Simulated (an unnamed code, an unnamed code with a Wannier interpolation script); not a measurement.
# From a coarse GW mesh to bands everywhere: FeS2 (Marcasite), part 2 of 2

G0W0 gives levels on a mesh alone; what do the bands of FeS2 (Marcasite) look like between the points?

unnamed code; LDA, Wannier functions and G0W0, plane waves, PAW. Known limits of the many-body steps: not at the basis limit; no spin polarisation; d states lean on the start; coarse k mesh.

So far. Step 3 (Wannier functions (Fe:3d S:3p) on 8×8×12): Near the gap the model misses directly solved bands by 0.1 meV r.m.s. and by 2 meV at most in the window tested. This tests the starting bands, not the corrections carried with them. Step 4 (G0W0 at every point of the mesh: 4×4×6 mesh, 336 empty …): The gap on the mesh goes from 0.78 eV to 0.69 eV, a correction of −0.09 eV, though a band edge has moved to another state. The start differs from the 0.69 eV found before because this mesh misses an edge.

The database entry behind the starting cell differs from later determinations by our own check (an axis about 0.6 % short against later determinations), so it need not match the best structure at ambient conditions.

In doubt: one-shot GW on d or f shells is unsure (step 4), so the values of those runs are not to be relied on.

### 5. Interpolating the corrections

A script adds the corrections, carried to the Wannier functions and back, to the LDA levels, along the path and on a 13×9×18 mesh.

```
G0W0 gap over the zone     : 0.6652 eV
conduction bottom at       : Γ
starting gap over the zone : 0.6892 eV
least direct G0W0 gap      : 1.068 eV
G0W0 gap on the mesh       : 0.6936 eV
valence width, start       : 7.819 eV
valence width, G0W0        : 8.563 eV
gap by a rigid shift       : 0.6000 eV
```

Levels solved directly plus the interpolated quasiparticle correction. Limits: finite bands, cutoff and mesh; no spin polarisation; d states lean on the start. The quasiparticle bands at the labelled points (eV, zero at the valence-band top of each set):

```csv
point,band 25,band 26,band 27,band 28,band 29,band 30
Γ,-0.93,-0.64,-0.60,-0.37,0.70,1.69
halfway,-0.81,-0.77,-0.63,-0.57,1.45,1.68
X,-0.63,-0.63,-0.23,-0.23,1.63,1.63
halfway,-0.83,-0.83,-0.57,-0.57,1.77,1.77
S,-1.08,-1.08,-0.77,-0.77,1.60,1.60
halfway,-0.91,-0.91,-0.47,-0.47,1.56,1.56
Y,-0.91,-0.91,-0.28,-0.28,1.15,1.15
halfway,-0.96,-0.71,-0.61,-0.47,0.79,1.48
Γ,-0.93,-0.64,-0.60,-0.37,0.70,1.69
halfway,-0.89,-0.85,-0.08,-0.06,1.59,1.73
Z,-0.86,-0.86,-0.24,-0.24,1.68,1.68
halfway,-0.74,-0.74,-0.19,-0.19,1.51,1.51
U,-0.65,-0.65,-0.17,-0.17,1.47,1.47
halfway,-0.82,-0.82,-0.17,-0.17,1.48,1.48
R,-0.60,-0.60,-0.18,-0.18,1.36,1.36
halfway,-1.14,-1.14,-0.20,-0.20,1.42,1.42
T,-1.44,-1.44,-0.20,-0.20,1.20,1.20
halfway,-0.99,-0.99,-0.22,-0.22,1.36,1.36
Z,-0.86,-0.86,-0.24,-0.24,1.68,1.68
jump to X,-0.63,-0.63,-0.23,-0.23,1.63,1.63
halfway,-0.77,-0.77,-0.23,-0.23,1.23,1.23
U,-0.65,-0.65,-0.17,-0.17,1.47,1.47
jump to Y,-0.91,-0.91,-0.28,-0.28,1.15,1.15
halfway,-0.90,-0.90,0.00,0.00,1.48,1.48
T,-1.44,-1.44,-0.20,-0.20,1.20,1.20
jump to S,-1.08,-1.08,-0.77,-0.77,1.60,1.60
```

The same for LDA:

```csv
point,band 25,band 26,band 27,band 28,band 29,band 30
Γ,-1.07,-0.89,-0.86,-0.62,1.07,1.31
X,-0.78,-0.78,-0.17,-0.17,1.67,1.67
S,-1.26,-1.26,-1.03,-1.03,1.26,1.26
Y,-0.94,-0.94,-0.40,-0.40,1.02,1.02
Γ,-1.07,-0.89,-0.86,-0.62,1.07,1.31
Z,-1.01,-1.01,-0.46,-0.46,1.33,1.33
U,-0.88,-0.88,-0.39,-0.39,1.38,1.38
R,-0.72,-0.72,-0.40,-0.40,1.48,1.48
T,-1.57,-1.57,-0.43,-0.43,0.69,0.69
Z,-1.01,-1.01,-0.46,-0.46,1.33,1.33
X,-0.78,-0.78,-0.17,-0.17,1.67,1.67
U,-0.88,-0.88,-0.39,-0.39,1.38,1.38
Y,-0.94,-0.94,-0.40,-0.40,1.02,1.02
T,-1.57,-1.57,-0.43,-0.43,0.69,0.69
```

The density of states has structure finer than the step of the table below, so its rows give means over 0.25 eV, whole bins alone (the curve runs from -10 to 1.9 eV). Peaks (eV: height): G0W0 -7.900: 4.08, -4.800: 5.38, -0.800: 10.3, -0.200: 8.92, 1.800: 9.03; LDA -7.200: 4.17, -4.200: 5.64, -0.900: 11.0, -0.400: 8.62, 1.700: 6.99.

Wannier model on a dense mesh, Gaussian width 0.15 eV. Limits: finite bands, cutoff and mesh; no spin polarisation; d states lean on the start. Table of density of states by energy, zero at the valence-band top of each set; means over each step; values in states/eV/cell:

```csv
energy (eV),G0W0,LDA
-9.00,3.3e-4,0
-8.75,0.0557,0
-8.50,0.713,0
-8.25,2.09,3.1e-4
-8.00,3.60,0.0745
-7.75,3.87,0.837
-7.50,3.21,2.38
-7.25,2.69,3.86
-7.00,2.60,3.86
-6.75,2.44,3.22
-6.50,2.47,2.62
-6.25,2.68,2.60
-6.00,2.73,2.46
-5.75,2.72,2.67
-5.50,2.99,2.81
-5.25,3.86,2.96
-5.00,4.81,3.16
-4.75,5.27,3.98
-4.50,5.05,5.24
-4.25,4.95,5.56
-4.00,4.77,5.38
-3.75,4.51,4.77
-3.50,4.03,4.40
-3.25,3.07,4.14
-3.00,2.00,4.18
-2.75,1.28,3.78
-2.50,0.862,2.41
-2.25,0.498,1.30
-2.00,1.22,1.24
-1.75,3.90,4.09
-1.50,5.14,6.49
-1.25,5.19,6.74
-1.00,7.24,9.81
-0.75,9.10,6.65
-0.50,5.52,6.11
-0.25,7.68,6.48
0.00,3.07,1.70
0.25,0.120,0.0586
0.50,0.0136,0.0808
0.75,0.131,1.11
1.00,0.973,3.61
1.25,4.23,5.45
1.50,6.97,6.11
1.75,8.61,6.67
```

Corrections by starting level (eV, on the run's own energy scale, so only their differences matter):

```csv
start,correction
-7.71,−0.10
-6.89,−0.12
-5.76,−0.06
-4.94,+0.01
-4.39,+0.10
-3.77,+0.40
-3.27,−0.02
-2.62,+0.16
-1.46,+0.64
-1.08,+0.62
-0.85,+0.62
-0.32,+0.81
-0.04,+0.73
1.04,+1.00
1.42,+0.88
1.89,+0.71
2.69,+0.28
```

### 6. What came out

| Item | Value |
| --- | --- |
| LDA gap | 0.69 eV |
| G0W0 gap over the zone | 0.67 eV, indirect |
| least direct G0W0 gap, in the model | 1.07 eV |
| GW settings | 4×4×6 mesh, 336 empty bands, screening to 150 eV |
| known limits | not at the basis limit; no spin polarisation; d states lean on the start; coarse k mesh |

In words: The Wannier model follows the LDA bands to under 1 meV r.m.s. near the gap. The G0W0 gap over the zone is 0.67 eV, indirect, from k = (0.000, 0.426, 0.263) to Γ; on the mesh alone it is 0.69 eV, and a rigid shift of the LDA bands would give 0.60 eV. The valence width in the model goes from 7.82 eV to 8.56 eV. Bands and cutoff are finite, so the gap is not at the basis limit. The miss can reach some tenths of an eV and take either sign; the mesh is an error of its own. Above the frozen window of the model the interpolated levels need not meet the computed ones, even at points of the mesh. The 4×4×6 mesh is coarse for this cell (its supercell is 18 Å along the shortest edge). The RPA ε∞ on it, from the LDA start, is 19.68, 21.41 and 22.28; such meshes misread the long-range screening, most where the gap is narrow. The runs have no spin polarisation. For a closed low-spin shell that is the natural state; where a d or f shell is open it is a constraint, and the gap is then not the crystal's own. With d states at the gap, one-shot GW leans hard on its start.

Measured cost of this study's runs, whether or not they are used above (unnamed code, LDA, FeS2, 6 atoms, k-mesh 4×4×6, cutoff 420 eV), all on 16 threads of Arm Neoverse V2, shared host:

| run | empty bands | screening cutoff | frequencies | wall time |
| --- | --- | --- | --- | --- |
| SCF and bands | – | – | – | 3.7 s |
| SCF and Wannier overlaps | – | – | – | 15 s |
| G0W0 | 336 | 150 eV | contour deformation | 11 min |

[Paths, hosts, dates, memory and timing lines, banners, echoed tables and standing remarks are left out of the program output.]

[Logs are printed without paths, hosts, clocks, repeated set-up lines and the standing remarks that a program may print on its own settings, such as how far it seeks lower states.]

[Runs of the session that timed out or met a known fault of the program may be left out.]

[Hosts, paths, dates, database ids (printed as entryN), source tags and the programs' standing remarks are cut or masked in the printed files.]
